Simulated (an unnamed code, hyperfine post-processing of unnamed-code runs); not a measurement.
# From spin density to shift: 31P in LiMnPO4

A spin-polarised calculation (DFT, r2SCAN, plane-wave PAW, default files (PAW set soft_2), collinear spin, scalar-relativistic; the unnamed code) with all Mn moments parallel (S = 2.5 each) puts a spin density ρ↑ − ρ↓ of 0.7801 e/Å³, counted along the moments, at one P nucleus (4 Mn through links of 151° (4)). Take g = 2, spin-only moments and Θ = 0 K (a pure Curie law); γ/2π of 31P is 17.2515 MHz/T.

**Task.** Find the contact field, the hyperfine constant and the contact shift at 320 K and 290 K, supposing that the crystal is a paramagnet with these local moments at both.

1. A spin density ρ_s carries a moment density μB ρ_s, and the contact field is B_c = (2μ₀/3) μB ρ_s. For 1 e/Å³ that is 7.769 T, so B_c = 6.061 T.

2. With H = A S·I summed over the ions, A = γB_c/(2πS) = 17.2515 × 6.061 / 2.5 = 41.8 MHz.

3. In a field B0 the paramagnet reaches only a fraction of saturation, M/M_sat = g μB (S + 1) B0 / [3 k_B (T − Θ)]. At 320 K this is 4.8979e-03 per tesla, or 4.60 % at 9.4 T.

4. The shift is that fraction of B_c over B0, so B0 drops out: δ = 6.061 × 4.8979e-03 × 10⁶ = 29700 ppm at 320 K.

5. At 290 K it scales by (320 − Θ)/(290 − Θ) = 1.103, to 32800 ppm.

6. The sign says that the spin at the nucleus is parallel to the Mn moments, as where half-filled orbitals delocalise onto the site. Over this level and the 2 others of the session's ladder with the same moment and an open gap (any hybrids aside), the field runs from 4.62 to 6.06 T. The flip reverses only 4 of the 10 nearest couplings; if all are alike and farther ones are small, Θ would be near -61 K, and at 320 K every shift would be 0.84 times the value at Θ = 0. Orbital and pseudocontact parts are not included.

Run time: 79 s on 4 threads of Arm Neoverse V1, shared host (unnamed code, SCF and fields at the nuclei, r2SCAN, spin-polarised, LiMnPO4, 21 atoms, k-mesh 5×5×2, cutoff 500 eV).

[Hosts, paths, dates, database ids (printed as entryN), source tags and the programs' standing remarks are cut or masked in the printed files.]
